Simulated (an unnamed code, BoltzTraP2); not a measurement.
**Band extrema and thermoelectric coefficients of KF**

Wanted: the gap, valleys, effective masses and constant-relaxation-time transport of KF.

Method: DFT LDA, scalar-relativistic, plane waves, PAW, in the unnamed code.

### 1. Set-up

The structure is cubic, space group Pm-3m (No. 221). Conventional cell: a = 3.259 Å, b = 3.259 Å, c = 3.259 Å, α = 90.00°, β = 90.00°, γ = 90.00°. Nearest to K lie 8 F at 2.82 Å. Nearest to F lie 8 K at 2.82 Å. Farther neighbours and most contacts between anions are not listed.

### 2. A first look on a coarse mesh

A cheap first run: it tells metal from semiconductor and sets the mesh and the occupations of what follows.

File input.yaml:

```yaml
crystal:
  lattice:
    - [3.258955, 0.0, 0.0]
    - [0.0, 3.258955, 0.0]
    - [0.0, 0.0, 3.258955]
  atoms:
    - { symbol: K, position: [0.0, 0.0, 0.0] }
    - { symbol: F, position: [0.5, 0.5, 0.5] }
kpoints:
  mp_grid: { grid: [6, 6, 6] }
hamiltonian:
  xc: lda
scf:
  occupations: { method: gaussian, width: 0.1 }
output:
  forces: true
  stress: true
  eigenvalues: true
```

Started as:

```console
> dft run input.yaml --threads 2 --pin off --max-ram 5120MiB --backend cpu --events-out ev --progress --plain --runs-dir out
```

Numbers of over 12 decimals in the logs are rounded to 6 here.

The program printed:

```text
Engine: dft, aarch64-unknown-linux-gnu
Pseudopotentials: kind: paw
Pseudopotential: K, paw, valence charge 9, recommended cutoff 420 eV (normal), K.paw
Pseudopotential: F, paw, valence charge 7, recommended cutoff 420 eV (normal), F.paw
Functional definition: SPW92
  exchange = slater_x
  correlation = pw_c
Crystal: 2 atoms, lattice volume = 34.613 Å³
Basis set: ecut = 420 eV, 691 PW (Γ)
Bands: 12, of which v1, the nominal top of the filled ones, is band 8 counted from 1 (7 counted from 0)
Symmetry: 48 space group operations
Space group: Pm-3m (ITA 221), of the structure as read, at distance tolerance 3.3e-5 Å
k-points: 20 of 216
Non-local potential: K, projectors of the file, l = 0: 3, l = 1: 2, l = 2: 2
Non-local potential: F, projectors of the file, l = 0: 2, l = 1: 2, l = 2: 1
PAW form: soft (Blöchl's): semilocal exchange-correlation on the pseudo side does not see the compensation charge
PAW frozen core: K, regenerated for the run's functional, and the local potential with it (the file was generated under x = pbe(κ = 0.804, μ = 0.219515), c = pbe(β = 0.066725))
PAW frozen core: F, regenerated for the run's functional, and the local potential with it (the file was generated under x = pbe(κ = 0.804, μ = 0.219515), c = pbe(β = 0.066725))
PAW one-centre angular grid: K, 110 points (default); XC on 64 Gauss nodes
PAW one-centre angular grid: F, 110 points (default); XC on 64 Gauss nodes
Initial density: superposition of atomic densities (neutral atoms: chi_scale 0, normalization atom), corrected by the library's trained network
Initial wavefunctions: pseudopotential atomic-orbital guess
Functional: x = slater, c = lda
SCF iter   1: F=—  HF=-2292.589553 eV  |F-HF|=—  |Δ(HF+E_count)|=         —  Δρ=1.78e-2  dr2=8.40e-2  ethr=1.77e-3  ⟨swp⟩=5.3  Hψ=1475  notcnv=0
preconditioner: auto → none  [insulator: Δε(μ)=5.598 eV  Ē_g=17.201 eV  σ=0.100 eV  W_gap=1.00  n_scr=6 (ndim 8)  ℏωp=23.6 eV  f_vac=0.000  D(μ)=0.00/eV (n_scr^D=0)  ε∞_Penn≈2.9]
SCF iter   2: F=—  HF=-2292.572358 eV  |F-HF|=—  |Δ(HF+E_count)|=   1.72e-2  Δρ=1.24e-2  dr2=2.84e-2  ethr=5.25e-4  ⟨swp⟩=2.0  Hψ=610  notcnv=0
SCF iter   3: F=—  HF=-2292.564242 eV  |F-HF|=—  |Δ(HF+E_count)|=   8.12e-3  Δρ=2.44e-3  dr2=1.09e-3  ethr=1.77e-4  ⟨swp⟩=2.0  Hψ=417  notcnv=0
SCF iter   4: F=—  HF=-2292.563875 eV  |F-HF|=—  |Δ(HF+E_count)|=   3.66e-4  Δρ=4.20e-4  dr2=2.08e-5  ethr=6.79e-6  ⟨swp⟩=2.0  Hψ=395  notcnv=0
SCF iter   5: F=—  HF=-2292.563867 eV  |F-HF|=—  |Δ(HF+E_count)|=   7.89e-6  Δρ=5.94e-5  dr2=9.75e-7  ethr=1.30e-7  ⟨swp⟩=2.0  Hψ=386  notcnv=0
SCF iter   6: F=-2292.563867 eV  HF=-2292.563867 eV  |F-HF|=3.68e-9  |Δ(HF+E_count)|=   2.47e-7  Δρ=5.28e-6  dr2=6.99e-9  ethr=6.25e-10  ⟨swp⟩=5.1  Hψ=1148  notcnv=0
SCF 1 converged in 6 iterations: F = -2292.563867 eV  dr2 = 6.99e-9
  greatest PAW one-centre occupation: 0.985 electrons in one spin orbital (limit 2), on the K atom at site 0 (counted from 0), in its partial waves of l = 0
SCF converged after 6 iterations
Free energy (F): -2292.563867 eV
Harris-Foulkes:  -2292.563867 eV  (|F-HF|=3.68e-9)
Internal energy: -2292.563867 eV  (E = F + TS)
E sigma→0 (E₀):  -2292.563867 eV
Fermi energy:    5.176454 eV
--- Per-component energies (eV) ---
  E_band       = -117.707377
  E_kinetic    = 458.582282
  E_local      = -1020.976158  (includes V_loc(G=0)·N_el)
  E_nonlocal   = 90.872225
  E_hartree    = 358.087918
  E_xc         = -211.619775
  E_vxc        = -265.345569  (∫ρ·V_xc dr)
  E_paw        = -929.776293  (= ΣΔE_a)
  E_vpaw       = -97.020653  (= ΣTr[D̂ρ^β])
  E_aug_tail   = 0.002018  (compensation charges beyond the density's cutoff)
  E_ewald      = -1038.106835
  E_core_change = 0.370752  (= ΣΔE_core)
  E_smearing   = -0.000000  (= −TS)
  E_closure    = 0.000000  (closes the sum)
  Σ components = -2292.563867   (vs F -2292.563867, Δ=0.00e0)
--- Forces (eV/Å), atoms counted from 1 ---
  atom   1  K     -0.00000000     0.00000000    -0.00000000
  atom   2  F      0.00000000    -0.00000000     0.00000000
  max |Σ_I F_I| component: 3.46e-29 eV/Å
--- Stress (GPa, compression-positive) ---
       -5.750711       0.000000       0.000000
       -0.000000      -5.750711       0.000000
        0.000000       0.000000      -5.750711
  P = ⅓ Tr σ = -5.7507 GPa (-57.507 kbar)
--- Band table (eV; the first three rows and the last of 20) ---
  k-point 0: bands = [... 4 lower, -7.5417, 2.1626, 2.1626, 2.1626, 8.1385, 10.3142, 10.3142, 15.9008]
  k-point 1: bands = [... 4 lower, -7.5125, 1.8047, 2.1348, 2.1348, 8.8589, 10.5305, 10.9208, 15.4709]
  k-point 2: bands = [... 4 lower, -7.4531, 1.2011, 2.0750, 2.0750, 10.3837, 11.0403, 12.1867, 14.7843]
  k-point 19: bands = [... 4 lower, -8.1471, 1.1356, 1.1356, 1.1356, 12.4881, 12.4881, 12.4881, 16.9710]
```

Run time: 0.42 s. Hardware: 2 threads of Arm Neoverse V1, shared host; peak memory 0.25 GiB.

A gap read on the k-mesh alone can miss the band edges.

Numbers from this step:

```
free energy                         : -2292.5639 eV
pressure                            : -5.751 GPa
energy per atom                     : -1146.2819 eV
volume per atom                     : 17.31 Å³
VBM k                               : 0, -0.5, -0.5
CBM k                               : 0, 0, 0
gap on the ground-state mesh        : 5.926 eV
direct gap on the ground-state mesh : 5.976 eV
```

The cell starts stretched (-5.8 GPa), and the mesh shows a gap of 5.93 eV.

### 3. Relaxation

Band edges move by tens of meV for each per cent of volume, so cell and ions are relaxed before anything is read from the bands.

input.yaml, the sections that differ from step 2:

```yaml
kpoints:
  mp_grid: { grid: [8, 8, 8] }
scf:
  occupations: { method: gaussian, width: 0.02 }
relax:
  adjacent_minimum: "off"
  f_tol: 0.005
  max_steps: 80
  cell: { stress_tol: 0.05 }
# crystal, hamiltonian, output: as in step 2
```

The program printed:

```text
[...]
Crystal: 2 atoms, lattice volume = 34.613 Å³
Basis set: ecut = 420 eV, 691 PW (Γ)
Bands: 12, of which v1, the nominal top of the filled ones, is band 8 counted from 1 (7 counted from 0)
Symmetry: 48 space group operations
[...]
k-points: 35 of 512
[...]
SCF iter   1: F=—  HF=-2292.589650 eV  |F-HF|=—  |Δ(HF+E_count)|=         —  Δρ=1.78e-2  dr2=8.38e-2  ethr=1.77e-3  ⟨swp⟩=6.2  Hψ=2755  notcnv=0
[...]
SCF iter   6: F=-2292.563953 eV  HF=-2292.563953 eV  |F-HF|=1.18e-11  |Δ(HF+E_count)|=   1.42e-7  Δρ=3.65e-6  dr2=1.85e-9  ethr=6.25e-10  ⟨swp⟩=5.0  Hψ=1853  notcnv=0
SCF 1 converged in 6 iterations: F = -2292.563953 eV  dr2 = 1.85e-9
[...]
relax step   1: F+E_penalty+E_count = -2292.56395334 eV  Δ(F+E_penalty+E_count) = +0.000e0 eV  max|allowed force component| = 1.127e-28 eV/Å  Δτ_max = 0.0000 Å  P = -5.752 GPa  Ω = 34.613 Å³  (6 SCF iters, dr2 threshold 1.00e-7 eV, accepted)
Crystal: 2 atoms, lattice volume = 29.793 Å³
Basis set: ecut = 420 eV, 587 PW (Γ)
[...]
iter 1 solved again at ethr=4.57e-4 eV; its pass at ethr=3.10e-3 eV (dr2=7.31e-2 eV) is discarded
[...]
SCF iter   6: F=-2292.682112 eV  HF=-2292.682112 eV  |F-HF|=1.91e-9  |Δ(HF+E_count)|=   1.52e-7  Δρ=2.80e-6  dr2=2.20e-9  ethr=1.25e-9  ⟨swp⟩=4.9  Hψ=1828  notcnv=0
SCF 2 converged in 6 iterations: F = -2292.682112 eV  dr2 = 2.20e-9
relax step   2: F+E_penalty+E_count = -2292.68211166 eV  Δ(F+E_penalty+E_count) = -1.182e-1 eV  max|allowed force component| = 3.846e-30 eV/Å  Δτ_max = 0.0000 Å  P = -0.314 GPa  Ω = 29.793 Å³  energy of the carried Pulay correction = +1.585e-2 eV  (6 SCF iters, dr2 threshold 2.00e-7 eV, accepted)
Crystal: 2 atoms, lattice volume = 29.556 Å³
[...]
SCF iter   4: F=-2292.683121 eV  HF=-2292.683121 eV  |F-HF|=2.14e-8  |Δ(HF+E_count)|=   1.47e-6  Δρ=2.43e-5  dr2=5.74e-8  ethr=1.25e-9  ⟨swp⟩=2.6  Hψ=1569  notcnv=0
SCF 3 converged in 4 iterations: F = -2292.683121 eV  dr2 = 5.74e-8
relax step   3: F+E_penalty+E_count = -2292.68312063 eV  Δ(F+E_penalty+E_count) = -1.009e-3 eV  max|allowed force component| = 8.217e-31 eV/Å  Δτ_max = 0.0000 Å  P = +0.093 GPa  Ω = 29.556 Å³  energy of the carried Pulay correction = +1.669e-2 eV  (4 SCF iters, dr2 threshold 2.00e-7 eV, accepted)
[...]
relax step   4: F+E_penalty+E_count = -2292.68295158 eV  Δ(F+E_penalty+E_count) = +1.690e-4 eV  max|allowed force component| = 9.795e-30 eV/Å  Δτ_max = 0.0000 Å  P = +0.003 GPa  Ω = 29.608 Å³  energy of the carried Pulay correction = +1.650e-2 eV  (4 SCF iters, dr2 threshold 2.18e-8 eV, accepted)
[...]
relax step   5: F+E_penalty+E_count = -2292.67602216 eV  Δ(F+E_penalty+E_count) = +6.929e-3 eV  max|allowed force component| = 6.968e-30 eV/Å  Δτ_max = 0.0000 Å  P = -0.515 GPa  Ω = 29.608 Å³  stress off target by 5.15e-1 GPa  SCF on the basis re-selected at this cell (its energy is not comparable with the rows above)  (6 SCF iters)
[...]
relax step   6: F+E_penalty+E_count = -2292.67749020 eV  Δ(F+E_penalty+E_count) = -1.468e-3 eV  max|allowed force component| = 2.498e-30 eV/Å  Δτ_max = 0.0000 Å  P = +0.046 GPa  Ω = 29.310 Å³  energy of the carried Pulay correction = +1.029e-3 eV  (4 SCF iters, dr2 threshold 2.00e-7 eV, accepted)
[...]
SCF iter   1: F=—  HF=-2292.676240 eV  |F-HF|=—  |Δ(HF+E_count)|=         —  Δρ=1.05e-4  dr2=4.98e-7  ethr=3.15e-6  ⟨swp⟩=2.4  Hψ=3685  notcnv=0
eigensolver tolerance schedule: the retry pair's looser diagonalisation over-reported the residual by 1012.27 of it (diagonalisation noise at an unbounded share of the residual, at the tolerance the schedule requests for it); recorded, not acted on — ethr = c·dr2/N_el stays at c = 1.0e-1
[...]
SCF iter   2: F=—  HF=-2292.676240 eV  |F-HF|=—  |Δ(HF+E_count)|=   5.96e-8  Δρ=4.88e-5  dr2=2.28e-7  ethr=3.11e-9  ⟨swp⟩=2.1  Hψ=696  notcnv=0
[...]
SCF iter   5: F=-2292.676240 eV  HF=-2292.676240 eV  |F-HF|=4.09e-12  |Δ(HF+E_count)|=  2.09e-11  Δρ=2.90e-7  dr2=1.20e-11  ethr=1.00e-12  ⟨swp⟩=3.7  Hψ=1765  notcnv=0
SCF 7 converged in 5 iterations: F = -2292.676240 eV  dr2 = 1.20e-11
relax step   7: F+E_penalty+E_count = -2292.67623966 eV  Δ(F+E_penalty+E_count) = +1.251e-3 eV  max|allowed force component| = 5.916e-31 eV/Å  Δτ_max = 0.0000 Å  P = +0.000 GPa  Ω = 29.310 Å³  stress off target by 1.78e-4 GPa  SCF on the basis re-selected at this cell (its energy is not comparable with the rows above)  (5 SCF iters)
[...]
SCF converged after 5 iterations
Free energy (F): -2292.676240 eV
[...]
Internal energy: -2292.676240 eV  (E = F + TS)
E sigma→0 (E₀):  -2292.676240 eV
Fermi energy:    7.254369 eV
[...]
--- Stress (GPa, compression-positive) ---
        0.000178      -0.000000      -0.000000
       -0.000000       0.000178       0.000000
       -0.000000       0.000000       0.000178
  P = ⅓ Tr σ = 0.0002 GPa (0.002 kbar)
--- Band table (eV; the first three rows and the last of 35) ---
  k-point 0: bands = [... 4 lower, -5.5430, 3.6411, 3.6411, 3.6411, 10.8657, 11.9003, 11.9003, 18.3455]
  k-point 1: bands = [... 4 lower, -5.5143, 3.3747, 3.6100, 3.6100, 11.3399, 12.0431, 12.3760, 18.0622]
  k-point 2: bands = [... 4 lower, -5.4436, 2.8040, 3.5321, 3.5321, 12.4117, 12.4261, 13.6641, 17.4809]
  k-point 34: bands = [... 4 lower, -6.4127, 2.2215, 2.2215, 2.2215, 14.7332, 14.7332, 14.7332, 20.2589]
--- Relaxed structure (5 steps of the walk, 5 accepted, 2 SCFs on fresh bases) ---
  F+E_penalty+E_count = -2292.67623966 eV   max|allowed force component| = 5.916e-31 eV/Å   (the final SCF, on the basis selected at the relaxed cell)
  cell:  # Å, volume = 29.3104 Å³
    - [3.083239, 0, 0]
    - [0, 3.083239, 0.0]
    - [0, 0.0, 3.083239]
  atoms:
    - { symbol: K, position: [0, 0, 0] }
    - { symbol: F, position: [0.5, 0.5, 0.5] }
```

The job ended after 3.8 s (2 threads; peak memory 0.28 GiB).

Step by step:

| step | energy less that of the first step (eV) | largest force component (eV/Å) | pressure (GPa) | volume (Å³) |
| --- | --- | --- | --- | --- |
| 1 | 0.0000 | 0.0000 | -5.75 | 34.61 |
| 2 | -0.1182 | 0.0000 | -0.31 | 29.79 |
| 3 | -0.1192 | 0.0000 | 0.09 | 29.56 |
| 4 | -0.1190 | 0.0000 | 0.00 | 29.61 |
| 5* | -0.1121 | 0.0000 | -0.52 | 29.61 |
| 6 | -0.1135 | 0.0000 | 0.05 | 29.31 |
| 7* | -0.1123 | 0.0000 | 0.00 | 29.31 |

Relaxation steps marked * repeat the geometry before them on a plane-wave basis chosen anew for their cell, so energy and pressure can jump there.

The run keeps the 48 symmetry operations that it works with, so distortions that break them were not tested.

| conventional cell, symmetrised | before | after | change |
| --- | --- | --- | --- |
| a (Å) | 3.259 | 3.083 | -5.4 % |
| b (Å) | 3.259 | 3.083 | -5.4 % |
| c (Å) | 3.259 | 3.083 | -5.4 % |
| volume (Å³/atom) | 17.31 | 14.66 | -15.3 % |

The relaxed structure:

```cif
data_structure
_symmetry_space_group_name_H-M 'P 1'
_symmetry_Int_Tables_number 1
_cell_length_a 3.0832
_cell_length_b 3.0832
_cell_length_c 3.0832
_cell_angle_alpha 90.000
_cell_angle_beta 90.000
_cell_angle_gamma 90.000
_cell_volume 29.31
loop_
_atom_site_label
_atom_site_type_symbol
_atom_site_fract_x
_atom_site_fract_y
_atom_site_fract_z
_atom_site_occupancy
K1 K 0.00000 0.00000 0.00000 1
F2 F 0.50000 0.50000 0.50000 1
```

Numbers from this step:

```yaml
free_energy: -2292.6762 eV
pressure: 1.78e-4 GPa
energy_per_atom: -1146.3381 eV
volume_per_atom: 14.66 Å³
gap_on_the_ground_state_mesh: 7.223 eV
direct_gap_on_the_ground_state_mesh: 7.225 eV
```

The relaxation ends with a pressure of 0.00 GPa.

### 4. Relaxation

This relaxation starts from the cell in which the run before ended, with a plane-wave basis chosen for that cell.

Changes to input.yaml since step 3:

```diff
@@ -2,5 +2,5 @@
   lattice:
-    - [3.258955, 0.0, 0.0]
-    - [0.0, 3.258955, 0.0]
-    - [0.0, 0.0, 3.258955]
+    - [3.0832387862, 0.0, 0.0]
+    - [0.0, 3.0832387862, 0.0]
+    - [0.0, 0.0, 3.0832387862]
   atoms:
```

The program printed:

```text
[...]
Crystal: 2 atoms, lattice volume = 29.310 Å³
Basis set: ecut = 420 eV, 587 PW (Γ)
Bands: 12, of which v1, the nominal top of the filled ones, is band 8 counted from 1 (7 counted from 0)
Symmetry: 48 space group operations
[...]
k-points: 35 of 512
[...]
k-point 34: bands = [... 4 lower, -6.4127, 2.2215, 2.2215, 2.2215, 14.7332, 14.7332, 14.7332, 20.2589]
--- Relaxed structure (1 steps of the walk, 1 accepted, 1 SCFs on fresh bases) ---
[...]
cell:  # Å, volume = 29.3104 Å³
    - [3.0832387862, 0.0, 0.0]
    - [0.0, 3.0832387862, 0.0]
    - [0.0, 0.0, 3.0832387862]
  atoms:
    - { symbol: K, position: [0.0, 0.0, 0.0] }
    - { symbol: F, position: [0.5, 0.5, 0.5] }
[key lines of the parts left out:]
SCF converged after 5 iterations
Free energy (F): -2292.676240 eV
Fermi energy:    7.254369 eV
P = ⅓ Tr σ = 0.0002 GPa (0.002 kbar)
```

Wall time 1.2 s (2 threads); peak memory 0.27 GiB.

Little changed from the start: no atom moved by 0.005 Å and no cell edge by 0.1 %.

This step gave:

```yaml
pressure: 1.85e-4 GPa
```

### 5. Tighter thresholds

The runs that follow take small differences, which need a base closer to rest than an ordinary relaxation gives.

input.yaml, the sections that differ from step 4:

```yaml
scf:
  occupations: { method: fixed }
relax:
  adjacent_minimum: "off"
  f_tol: 0.001
  max_steps: 60
  cell: { stress_tol: 0.01 }
# crystal, kpoints, hamiltonian, output: as in step 4
```

The program printed:

```text
[...]
Crystal: 2 atoms, lattice volume = 29.310 Å³
Basis set: ecut = 420 eV, 587 PW (Γ)
Bands: 12, of which v1, the nominal top of the filled ones, is band 8 counted from 1 (7 counted from 0)
Symmetry: 48 space group operations
[...]
k-points: 35 of 512
[...]
k-point 34: bands = [... 4 lower, -6.4127, 2.2215, 2.2215, 2.2215, 14.7332, 14.7332, 14.7332, 20.2589]
--- Relaxed structure (1 steps of the walk, 1 accepted, 1 SCFs on fresh bases) ---
[...]
cell:  # Å, volume = 29.3104 Å³
    - [3.0832387862, 0.0, 0.0]
    - [0.0, 3.0832387862, 0.0]
    - [0.0, 0.0, 3.0832387862]
  atoms:
    - { symbol: K, position: [0.0, 0.0, 0.0] }
    - { symbol: F, position: [0.5, 0.5, 0.5] }
[key lines of the parts left out:]
SCF converged after 6 iterations
Free energy (F): -2292.676240 eV
Fermi energy:    3.642997 eV
P = ⅓ Tr σ = 0.0002 GPa (0.002 kbar)
```

The job ended after 1.2 s (2 threads; peak memory 0.26 GiB).

Little changed from the start: no atom moved by 0.005 Å and no cell edge by 0.1 %.

Numbers from this step:

- pressure: 1.73e-4 GPa

### 6. Band mesh and path

Transport needs the bands over the whole zone. They are solved at fixed density on 22×22×22 points, with empty bands.

input.yaml, the sections that differ from step 5:

```yaml
kpoints:
  mp_grid: { grid: [8, 8, 8] }
  band_path:
    path:
      - [[0.0, 0.0, 0.0], [0.0, 0.5, 0.0], [0.5, 0.5, 0.0], [0.0, 0.0, 0.0], [0.5, 0.5, 0.5], [0.0, 0.5, 0.0]]
      - [[0.5, 0.5, 0.5], [0.5, 0.5, 0.0]]
    npoints: 8
scf:
  occupations: { method: gaussian, width: 0.01 }
  n_extra_bands: 8
output:
  eigenvalues: true
  boltztrap: { nscf_kmesh: [22, 22, 22] }
checkpoint:
  read: start.run
  write: ck
  compress: false
  write_wavefunctions: false
  write_every: 100000
# crystal, hamiltonian: as in step 5
# relax: removed
```

The program printed:

```text
[...]
Crystal: 2 atoms, lattice volume = 29.310 Å³
Basis set: ecut = 420 eV, 587 PW (Γ)
Bands: 16, of which v1, the nominal top of the filled ones, is band 8 counted from 1 (7 counted from 0)
Symmetry: 48 space group operations
[...]
k-points: 35 of 512
[...]
SCF iter   7: F=-2292.676240 eV  HF=-2292.676240 eV  |F-HF|=9.09e-13  |Δ(HF+E_count)|=  1.82e-12  Δρ=1.79e-7  dr2=2.13e-12  ethr=1.00e-12  ⟨swp⟩=1.0  Hψ=1260  notcnv=0
SCF 1 converged in 7 iterations: F = -2292.676240 eV  dr2 = 2.13e-12
[...]
NSCF: frozen V_eff on 50 k-points
[...]
SCF converged after 7 iterations
Free energy (F): -2292.676240 eV
[...]
Internal energy: -2292.676240 eV  (E = F + TS)
E sigma→0 (E₀):  -2292.676240 eV
Fermi energy:    7.254344 eV
[...]
--- Band table (eV; the first three rows and the last of 35) ---
  k-point 0: bands = [... 4 lower, -5.5430, 3.6411, 3.6411, 3.6411, 10.8657, 11.9003, 11.9003, 18.3455, ... 4 higher]
  k-point 1: bands = [... 4 lower, -5.5143, 3.3747, 3.6100, 3.6100, 11.3399, 12.0431, 12.3760, 18.0622, ... 4 higher]
  k-point 2: bands = [... 4 lower, -5.4436, 2.8040, 3.5321, 3.5321, 12.4117, 12.4261, 13.6641, 17.4809, ... 4 higher]
  k-point 34: bands = [... 4 lower, -6.4127, 2.2215, 2.2215, 2.2215, 14.7332, 14.7332, 14.7332, 20.2589, ... 4 higher]
```

The job ended after 3.4 s (2 threads; peak memory 0.31 GiB; 6.4 s of CPU time).

Electronic bands along the path, in eV, zero at the Fermi level of the run; v1 is the highest filled band, c1 the lowest empty one:

| point | v3 | v2 | v1 | c1 | c2 | c3 |
| --- | --- | --- | --- | --- | --- | --- |
| Γ | -3.61 | -3.61 | -3.61 | 3.61 | 4.65 | 4.65 |
| halfway | -4.45 | -3.72 | -3.72 | 5.16 | 5.17 | 6.41 |
| X | -5.14 | -3.84 | -3.84 | 5.85 | 6.64 | 8.71 |
| halfway | -4.66 | -4.07 | -3.73 | 5.98 | 6.39 | 8.36 |
| M | -4.24 | -4.24 | -3.61 | 5.12 | 5.73 | 8.80 |
| halfway | -4.47 | -3.98 | -3.72 | 5.57 | 6.33 | 7.38 |
| Γ | -3.61 | -3.61 | -3.61 | 3.61 | 4.65 | 4.65 |
| halfway | -4.21 | -4.21 | -4.19 | 6.83 | 7.61 | 7.61 |
| R | -5.03 | -5.03 | -5.03 | 7.48 | 7.48 | 7.48 |
| halfway | -4.61 | -4.46 | -3.96 | 6.65 | 7.98 | 8.00 |
| X | -5.14 | -3.84 | -3.84 | 5.85 | 6.64 | 8.71 |
| jump to R | -5.03 | -5.03 | -5.03 | 7.48 | 7.48 | 7.48 |
| halfway | -4.63 | -4.63 | -4.38 | 6.33 | 7.98 | 7.98 |
| M | -4.24 | -4.24 | -3.61 | 5.12 | 5.73 | 8.80 |

The electronic bands as a text plot (rows in eV):

```
    8.8 |      ++    +++++++                             +     ++
    8.2 |     +  +  +                     +       +++   +    ++
    7.6 |         ++        ++          ++ +++++++++ +++  +++
    7.0 |    +    ++                    +++++    +++ ++++  ++ +
    6.4 |   + ++++  +      ++++       ++            + ++ +   + +
    5.8 |  + ++++++++++++++++++      +++                ++    + +
    5.2 | ++++       +++++    ++                               ++
    4.6 |+++                   +++++++
    4.0 | +                     ++ ++
    3.4 |+                        +
    2.9 |
    2.3 |
    1.7 |
    1.1 |
    0.5 |
   -0.1 |
   -0.7 |
   -1.3 |
   -1.9 |
   -2.5 |
   -3.1 |
   -3.7 |*****************************               *****     **
   -4.3 |  **      *************     ********     ******     ****
   -4.8 |    ********                      *******************
         Γ      X      M          Γ            R        X|R     M
```

On this path the gap is nearly direct (within 0.01 eV), 7.22 eV, with the valence top at M and the conduction bottom at Γ.

[end of part 1 of 2]

[Launcher and loader lines and one remark on files are left out of these logs.]

[Logs are printed without paths, hosts, clocks, repeated set-up lines and the standing remarks that a program may print on its own settings, such as how far it seeks lower states.]

[Hosts, paths, dates, database ids (printed as entryN), source tags and the programs' standing remarks are cut or masked in the printed files.]
